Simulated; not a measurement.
**Beyond Born charges in SiC (Moissanite 3C)**

Aim: the second moment of the charge that a moving atom induces in SiC (Moissanite 3C).

Program: an electronic-structure code. Level of theory: DFT PBE, scalar-relativistic, plane waves, norm-conserving pseudopotentials. Results are calculated unless marked as measured.

## Step 1: The structure

The structure is cubic, space group F-43m (No. 216). The conventional cell has a = 4.358 Å, b = 4.358 Å, c = 4.358 Å, α = 90.00°, β = 90.00°, γ = 90.00°. Si has 4 C at 1.89 Å nearest. Nearest to C lie 4 Si at 1.89 Å. Farther neighbours are not listed.

As a file:

```cif
data_structure
_symmetry_space_group_name_H-M 'F-43m'
_symmetry_Int_Tables_number 216
_cell_length_a 4.3580
_cell_length_b 4.3580
_cell_length_c 4.3580
_cell_angle_alpha 90.000
_cell_angle_beta 90.000
_cell_angle_gamma 90.000
_cell_volume 82.77
loop_
_atom_site_label
_atom_site_type_symbol
_atom_site_symmetry_multiplicity
_atom_site_Wyckoff_symbol
_atom_site_fract_x
_atom_site_fract_y
_atom_site_fract_z
_atom_site_occupancy
Si1 Si 4 a 0.00000 0.00000 0.00000 1
C1 C 4 c 0.25000 0.25000 0.25000 1
```

## Step 2: The cell as tabulated

The cell keeps its given size, so that the results do not carry the functional's error in volume. Symmetry or small forces leave the ions in place.

input.yaml

```yaml
crystal:
  lattice:
    - [0.0, 2.179, 2.179]
    - [2.179, 0.0, 2.179]
    - [2.179, 2.179, 0.0]
  atoms:
    - { symbol: Si, position: [0.0, 0.0, 0.0] }
    - { symbol: C, position: [0.75, 0.75, 0.75] }
kpoints:
  mp_grid: { grid: [10, 10, 10] }
hamiltonian:
  xc: pbe
  pseudopotentials: { kind: nc }
scf:
  occupations: { method: gaussian, width: 0.02 }
output:
  forces: true
  stress: true
  eigenvalues: true
  populations: true
  write_density: true
  write_potential: true
  elf: true
  volumetric_format: npy
```

On the command line:

```console
> dft run input.yaml --threads 4 --pin off --max-ram 9216MiB --backend cpu --events-out ev --progress --plain --runs-dir out
```

Numbers of over 12 decimals in the logs are rounded to 6 here.

Log:

```text
Engine: dft, aarch64-unknown-linux-gnu
Pseudopotentials: kind: nc
Pseudopotential: Si, nc, valence charge 4, recommended cutoff 489.804952 eV (normal), Si.nc.paw
Pseudopotential: C, nc, valence charge 4, recommended cutoff 1115.666836 eV (normal), C.nc.paw
Functional definition: PBE
  parameter kappa = 0.804
  parameter beta = 0.066725
  exchange = pbe_x(kappa = kappa, mu = beta*pi^2/3)
  correlation = pbe_c(beta = beta)
Crystal: 2 atoms, lattice volume = 20.692 Å³
Basis set: ecut = 1115.666836 eV, 1807 PW (Γ), exchange–correlation on 72×72×72 points (8 copies of the dense FFT grid, shifted against one another)
Bands: 8, of which v1, the nominal top of the filled ones, is band 4 counted from 1 (3 counted from 0)
Symmetry: 24 space group operations
Space group: F-43m (ITA 216), of the structure as read, at distance tolerance 2.7e-5 Å
k-points: 47 of 1000 (time reversal used)
Non-local potential: Si, projectors of the file, l = 0: 2, l = 1: 2, l = 2: 2
Non-local potential: C, projectors of the file, l = 0: 2, l = 1: 2
Initial density: superposition of atomic densities (chi_scale 0.1, normalization cell, long waves kept (reshape's long-wave potential 0.00 eV rms))
Initial wavefunctions: pseudopotential atomic-orbital guess
Functional: x = pbe(κ = 0.804, μ = 0.219515), c = pbe(β = 0.066725)
SCF iter   1: F=—  HF=-281.085992 eV  |F-HF|=—  |Δ(HF+E_count)|=         —  Δρ=1.41e-1  dr2=4.97e0  ethr=3.10e-3  ⟨swp⟩=6.4  Hψ=3486  notcnv=0
preconditioner: auto → none  [insulator: Δε(μ)=3.284 eV  Ē_g=14.736 eV  σ=0.020 eV  W_gap=1.00  n_scr=0 (ndim 8)  ℏωp=23.1 eV  f_vac=0.000  D(μ)=0.00/eV (n_scr^D=0)  ε∞_Penn≈3.5]
SCF iter   2: F=—  HF=-279.628342 eV  |F-HF|=—  |Δ(HF+E_count)|=    1.46e0  Δρ=4.88e-2  dr2=3.08e-1  ethr=3.10e-3  ⟨swp⟩=3.5  Hψ=1366  notcnv=0
SCF iter   3: F=—  HF=-279.557821 eV  |F-HF|=—  |Δ(HF+E_count)|=   7.05e-2  Δρ=1.95e-2  dr2=4.02e-2  ethr=3.10e-3  ⟨swp⟩=2.8  Hψ=813  notcnv=0
SCF iter   4: F=—  HF=-279.556459 eV  |F-HF|=—  |Δ(HF+E_count)|=   1.36e-3  Δρ=1.16e-3  dr2=2.01e-4  ethr=5.03e-4  ⟨swp⟩=2.0  Hψ=564  notcnv=0
SCF iter   5: F=—  HF=-279.556544 eV  |F-HF|=—  |Δ(HF+E_count)|=   8.52e-5  Δρ=2.21e-4  dr2=3.49e-6  ethr=2.51e-6  ⟨swp⟩=2.2  Hψ=560  notcnv=0
SCF iter   6: F=—  HF=-279.556549 eV  |F-HF|=—  |Δ(HF+E_count)|=   5.14e-6  Δρ=3.25e-5  dr2=1.27e-7  ethr=4.36e-8  ⟨swp⟩=2.3  Hψ=555  notcnv=0
SCF iter   7: F=-279.556549 eV  HF=-279.556549 eV  |F-HF|=7.73e-10  |Δ(HF+E_count)|=   1.02e-8  Δρ=4.81e-6  dr2=2.48e-9  ethr=1.25e-9  ⟨swp⟩=10.0  Hψ=2724  notcnv=0
SCF 1 converged in 7 iterations: F = -279.556549 eV  dr2 = 2.48e-9
SCF converged after 7 iterations
Free energy (F): -279.556549 eV
Harris-Foulkes:  -279.556549 eV  (|F-HF|=7.73e-10)
Internal energy: -279.556549 eV  (E = F + TS)
E sigma→0 (E₀):  -279.556549 eV
Fermi energy:    10.174930 eV
--- Per-component energies (eV) ---
  E_band       = 28.798423
  E_kinetic    = 161.024162
  E_local      = -105.221301  (includes V_loc(G=0)·N_el)
  E_nonlocal   = 20.495224
  E_hartree    = 31.830736
  E_xc         = -102.901591
  E_vxc        = -111.160741  (∫ρ·V_xc dr)
  E_ewald      = -284.783780
  E_smearing   = -0.000000  (= −TS)
  E_closure    = 0.000000  (closes the sum)
  Σ components = -279.556549   (vs F -279.556549, Δ=0.00e0)
--- Forces (eV/Å), atoms counted from 1 ---
  atom   1  Si    -0.00000000     0.00000000    -0.00000000
  atom   2  C      0.00000000     0.00000000     0.00000000
  max |Σ_I F_I| component: 4.63e-17 eV/Å
--- Stress (GPa, compression-positive) ---
        3.433208       0.000000       0.000000
       -0.000000       3.433208       0.000000
        0.000000       0.000000       3.433208
  P = ⅓ Tr σ = 3.4332 GPa (34.332 kbar)
--- Band table (eV; the first three rows and the last of 47) ---
  k-point 0: bands = ["-5.9154", "9.5005", "9.5005", "9.5005", "15.7108", "16.7920", "16.7920", "16.7920"]
  k-point 1: bands = ["-5.7201", "8.4894", "9.3662", "9.3662", "15.9749", "17.0351", "17.0351", "17.0654"]
  k-point 2: bands = ["-5.1427", "6.3668", "9.0584", "9.0584", "15.6874", "17.3943", "17.3943", "18.2662"]
  k-point 46: bands = ["-0.6894", "2.3561", "4.6993", "4.9186", "14.1794", "17.5462", "19.5146", "20.6912"]
--- Löwdin populations: 2 sites ---
  site symbol       q [e]
     0     Si      2.9174
     1      C      5.0105
  spilling = 0.009015 (of n_electrons = 8.000000)
```

The job ended after 1.3 s (4 threads of Arm Neoverse V1, shared host; peak memory 0.3 GiB).

This step gave:

- free energy: -279.5565 eV
- pressure: 3.433 GPa
- energy per atom: -139.7783 eV
- volume per atom: 10.35 Å³
- VBM k: 0, 0, 0
- CBM k: 0, -0.5, -0.5
- gap on the ground-state mesh: 1.349 eV
- direct gap on the ground-state mesh: 4.542 eV

Electrostatic potential energy in the ac plane of a cell with a along [110], b along [-110] and c along [001] of the cube at fractional y = 0.000, with atoms of Si and C within 0.2 Å of it. With pseudopotentials it is smooth inside the atoms' cores, unlike the true potential.

Ten even steps from '0' (-85 eV) to '9' (13 eV), each cell a mean:
```
03899983016899861
57899987568999986
89999999899999999
99999999999999999
99999999999999999
99999999999999999
99999999999999999
99975799999856899
99840489999611699
78852588788733788
26887885247877873
02799972005899850
```
Columns run along a (6.2 Å; values clipped at the 3rd and 97th percentile), rows up along c (4.4 Å), edges of the conventional cell, whose origin can differ from the input's. Atoms in or near the plane, at fractional coordinates: Si at (0.50, 0.00), Si at (0.00, 0.00), C at (0.75, 0.25), C at (0.25, 0.25).

ELF in the ac plane of a cell with a along [110], b along [-110] and c along [001] of the cube at fractional y = 0.000, with atoms of Si and C within 0.2 Å of it. It is the smooth field of the valence electrons, not physical close to the nuclei.

Ten even steps from '_' (0.02) to '@' (0.91), each cell a mean:
```
__..--==--==--..____::==--====::__
::--::..__..::--::::::::....::::::
----..______..------::..____..::--
....__________........________....
______......____________....______
____..==++==..________--++++--____
__..==##%%##==..____--**%%##**::__
..--**********--..::++##****##++::
--**%%==__==%%**--==####..::####==
==%%@@**::**@@%%==**@@%%--==%%@@**
::%%@@@@##@@@@%%..++@@@@%%%%@@@@==
__==%%%%##%%%%--__..**%%####%%**..
```
Columns run along a (6.2 Å), rows up along c (4.4 Å), edges of the conventional cell, whose origin can differ from the input's. Atoms in or near the plane, at fractional coordinates: Si at (0.50, 0.00), Si at (0.00, 0.00), C at (0.75, 0.25), C at (0.25, 0.25).

Valence density in the ac plane of a cell with a along [110], b along [-110] and c along [001] of the cube at fractional y = 0.000, with atoms of Si and C within 0.2 Å of it. It is the smooth field of the valence electrons, not physical close to the nuclei.

Ten even steps from '_' (0.1 e/Å³) to '@' (1.7 e/Å³), each cell a mean:
```
__......__....______....____....__
....__________........________....
....__________......____________..
__________________________________
__________________________________
______......____________....______
____..--==::..________::----::____
__..--**%%**::..____..==%%%%==..__
..::++@@**@@++::....--##%%%%##--..
..--**@@@@@@++--..::==%%@@@@%%==::
..--==******==--..::==++****++==..
__..::::::::::..____::::::::::::__
```
Columns run along a (6.2 Å), rows up along c (4.4 Å), edges of the conventional cell, whose origin can differ from the input's. Atoms in or near the plane, at fractional coordinates: Si at (0.50, 0.00), Si at (0.00, 0.00), C at (0.75, 0.25), C at (0.25, 0.25).

## Step 3: Dynamical quadrupoles, k-mesh 10×10×10

Beyond the dipole, a moving atom induces a quadrupole, which enters the long-range coupling of acoustic modes.

input.yaml, the sections that differ from step 2:

```yaml
scf:
  occupations: { method: fixed }
output:
  eigenvalues: true
phonons:
  method: dfpt
  dielectric: true
  rigid_motions: translations
  dynamical_quadrupoles: true
# crystal, kpoints, hamiltonian: as in step 2
```

Log:

```text
[...]
Crystal: 2 atoms, lattice volume = 20.692 Å³
Basis set: ecut = 1115.666836 eV, 1807 PW (Γ), exchange–correlation on 72×72×72 points (8 copies of the dense FFT grid, shifted against one another)
Bands: 8, of which v1, the nominal top of the filled ones, is band 4 counted from 1 (3 counted from 0)
Symmetry: 24 space group operations
k-points: 171 of 1000 (irreducible under 4 space group operations, time reversal used)
[...]
SCF iter   1: F=—  HF=-281.085958 eV  |F-HF|=—  |Δ(HF+E_count)|=         —  Δρ=1.41e-1  dr2=4.97e0  ethr=3.10e-3  ⟨swp⟩=4.5  Hψ=9831  notcnv=0  defer=314
[...]
SCF iter   8: F=-279.556549 eV  HF=-279.556549 eV  |F-HF|=6.88e-12  |Δ(HF+E_count)|=  1.18e-10  Δρ=5.59e-7  dr2=3.06e-11  ethr=1.25e-12  ⟨swp⟩=9.7  Hψ=10114  notcnv=0
SCF 1 converged in 8 iterations: F = -279.556549 eV  dr2 = 3.06e-11
NSCF: frozen V_eff on 2 k-points
DFPT response loops at Γ: preconditioner auto → none (the input reference at scf.mixing.eps_inf says where Resta's filter doesn't serve); β = 0.50; Broyden in place of MSR1
phonons.dynamical_quadrupoles, q = [0.0125, 0.0205, 0.0173]: solved on the whole k mesh, with every displacement of the atoms that it solves, because it does not carry the k mesh onto itself
[...]
DFPT response loops at q = (0.012526, 0.020497, 0.017334) (fractional): preconditioner auto → none (the input reference at scf.mixing.eps_inf says where Resta's filter doesn't serve); β = 0.50; Anderson in place of MSR1
[...]
SCF converged after 8 iterations
Free energy (F): -279.556549 eV
[...]
Internal energy: -279.556549 eV  (E = F + TS)
E sigma→0 (E₀):  -279.556549 eV
Fermi energy:    9.500484 eV
[...]
--- Band table (eV; the first three rows and the last of 171) ---
[...]
--- Phonons (Γ-DFPT): 2 representative perturbations + reference, on 171 of 1000 k-points (Σ response iterations 10) ---
  k mesh reduced under 4 symmetry operations, with k and −k counted as one. Each operation leaves every solved perturbation unchanged. A smaller set is not considered because the run solves the response to a homogeneous field
  ASR residual: 2.889e-4 → 0.000e0 eV/Å²; symmetrization residual: 7.533e-7 eV/Å²
  ASR residual per site (eV/Å²): 1.57e-5 2.89e-4
  Γ frequencies (cm⁻¹): 0.00 0.00 0.00 790.34 790.34 790.34
  ε∞ (high-frequency dielectric tensor):
        6.918985     0.000000     0.000000
       -0.000000     6.918985     0.000000
        0.000000    -0.000000     6.918985
  ε⁰ (static dielectric tensor: ions relaxed, cell fixed):
       10.215758     0.000000     0.000000
       -0.000000    10.215758     0.000000
        0.000000     0.000000    10.215758
  ε⁰ − ε∞ (ionic part):
        3.296773    -0.000000     0.000000
       -0.000000     3.296773     0.000000
        0.000000     0.000000     3.296773
  softest optical mode at Γ: 790.34 cm⁻¹; the repairs (sum rule, projections) moved no ω² at Γ by more than (2.58 cm⁻¹)²
  Born effective charges Z* (e; rows j = field, columns β = displacement):
    site 0:
         2.69914   -0.00000    0.00000
         0.00000    2.69914    0.00000
         0.00000    0.00000    2.69914
    site 1:
        -2.69914    0.00000   -0.00000
        -0.00000   -2.69914   -0.00000
        -0.00000   -0.00000   -2.69914
  Z* charge neutrality: 1.731e-6 e pre-enforcement
  k-mesh period / interband length: 30.8 Å / 2.04 Å = 15.10 at k = (0.0000, -0.5000, -0.5000), direct gap 4.542 eV — 14 or more, which is no proof of convergence
  optical modes at Γ without the LO–TO term, one row a degenerate level:
      ω (cm⁻¹)  modes    IR ((D/Å)²/amu)
        790.34      3            59.9350
  optical modes at Γ + LO–TO along q̂ = [1.0000, 0.0000, 0.0000]:
      ω (cm⁻¹)  modes    IR ((D/Å)²/amu)
        790.34      2            39.9567
        960.35      1            19.9783
  optical modes at Γ + LO–TO along q̂ = [0.0000, 1.0000, 0.0000]:
      ω (cm⁻¹)  modes    IR ((D/Å)²/amu)
        790.34      2            39.9567
        960.35      1            19.9783
  optical modes at Γ + LO–TO along q̂ = [0.0000, 0.0000, 1.0000]:
      ω (cm⁻¹)  modes    IR ((D/Å)²/amu)
        790.34      2            39.9567
        960.35      1            19.9783
  Dynamical quadrupoles Q (e·Å), at zero macroscopic field:
    site 0          xx        yy        zz        yz        xz        xy
      x         0.0000    0.0000    0.0000   -3.5985    0.0000   -0.0000
      y        -0.0000    0.0000   -0.0000   -0.0000   -3.5985    0.0000
      z         0.0000    0.0000    0.0000   -0.0000   -0.0000   -3.5985
    site 1          xx        yy        zz        yz        xz        xy
      x        -0.0000   -0.0000   -0.0000    1.2485   -0.0000    0.0000
      y         0.0000    0.0000    0.0000    0.0000    1.2485   -0.0000
      z        -0.0000   -0.0000    0.0000    0.0000    0.0000    1.2485
  Q's dependence on the step in q: 3.41e-3 e·Å; a scale of what the loops' stops leave: 2.46e-4 e·Å; fit residual: 6.88e-6 e·Å
  Born charges from the same solves miss those of the field response on the same k-mesh (before the sum rule is enforced) by 4.16e-3 e
  Clamped-ion proper piezoelectric tensor, from the sum of Q over the cell (C/m²):
                    xx        yy        zz        yz        xz        xy
      x       -0.00000   0.00000   0.00000   0.90981  -0.00000   0.00000
      y        0.00000   0.00000   0.00000  -0.00000   0.90981  -0.00000
      z       -0.00000   0.00000   0.00000   0.00000  -0.00000   0.90981
```

Elapsed: 7.2 min, on 4 threads; peak memory 5.7 GiB; 28 min of CPU time.

This step gave:

```yaml
cbm_k: -0.5, 0, -0.5
gamma_frequencies: 0, 0, 0, 790.3, 790.3, 790.3 cm⁻¹ (negative: imaginary), no LO-TO term
point_group: -43m
```

ε∞:

```
6.92 0.00 0.00
0.00 6.92 0.00
0.00 0.00 6.92
```

Born charge (rows field, columns displacement) (e), principal values of the symmetric part by kind of site:

```csv
atom,atoms with these values,low,middle,high,mean
Si1,1,2.70,2.70,2.70,2.70
C2,1,-2.70,-2.70,-2.70,-2.70
```

In full for C2:

```
-2.70  0.00  0.00
 0.00 -2.70  0.00
 0.00  0.00 -2.70
```

ε₀ (ions relaxed, fixed cell):

```
10.22  0.00  0.00
 0.00 10.22  0.00
 0.00  0.00 10.22
```

No LO-TO term; unit eigenvectors of the mass-weighted matrix. Modes at Γ, with each element's share of the kinetic energy:

```csv
mode,frequency (cm⁻¹),symmetry,Si %,C %
1,0.0,T2,70,30
2,0.0,T2,70,30
3,0.0,T2,70,30
4,790.3,T2,30,70
5,790.3,T2,30,70
6,790.3,T2,30,70
```

Displacements in mode 5 (790.3 cm⁻¹), the largest set to 1:
```
Si1  0.00 -0.43  0.00
C2   0.00  1.00  0.00
```

Transverse modes. Lines of the infrared spectrum (strongest = 100):

```csv
position (cm⁻¹),label,"IR intensity ((D/A)^2/amu), degenerate modes summed, relative"
790,T2,100
```

Lorentz oscillators from the run's modes, damping 2 % of each frequency (typed, at least 3 cm⁻¹). Reflectivity, E along x against wavenumber; read off at these points:

```csv
wavenumber (cm⁻¹),"reflectivity, E along x"
25.0,0.274
50.0,0.274
75.0,0.274
100.0,0.275
125.0,0.276
150.0,0.276
175.0,0.277
200.0,0.278
225.0,0.279
250.0,0.281
275.0,0.282
300.0,0.284
325.0,0.286
350.0,0.288
375.0,0.291
400.0,0.294
425.0,0.298
450.0,0.301
475.0,0.306
500.0,0.312
525.0,0.317
550.0,0.325
575.0,0.333
600.0,0.344
625.0,0.357
650.0,0.373
675.0,0.394
700.0,0.422
725.0,0.463
750.0,0.528
775.0,0.652
800.0,0.862
825.0,0.904
839.9,0.906
850.0,0.903
875.0,0.888
900.0,0.852
925.0,0.767
950.0,0.487
975.0,0.0268
1000.0,0.0107
1025.0,0.0345
1050.0,0.0563
1075.0,0.0735
1100.0,0.0884
1125.0,0.100
1150.0,0.110
1175.0,0.118
1200.0,0.125
1225.0,0.132
1250.0,0.137
1275.0,0.142
1300.0,0.145
```

Quadrupole components over 0.05 e·Å (displacement β, moment γδ):

```csv
atom,β,γδ,Q (e·Å)
Si1,x,yz,-3.60
Si1,y,xz,-3.60
Si1,z,xy,-3.60
C2,x,yz,1.25
C2,y,xz,1.25
C2,z,xy,1.25
```

The ε∞ is isotropic, 6.92. Mean Born charge (rows field, columns displacement): Si1 2.70, C2 -2.70 e.

(Continued in part 2 of 2.)

[Launcher and loader lines and one remark on files are left out of these logs.]

[Logs are printed without paths, hosts, clocks, repeated set-up lines and the standing remarks that a program may print on its own settings, such as how far it seeks lower states.]

[Hosts, paths, dates, database ids (printed as entryN), source tags and the programs' standing remarks are cut or masked in the printed files.]
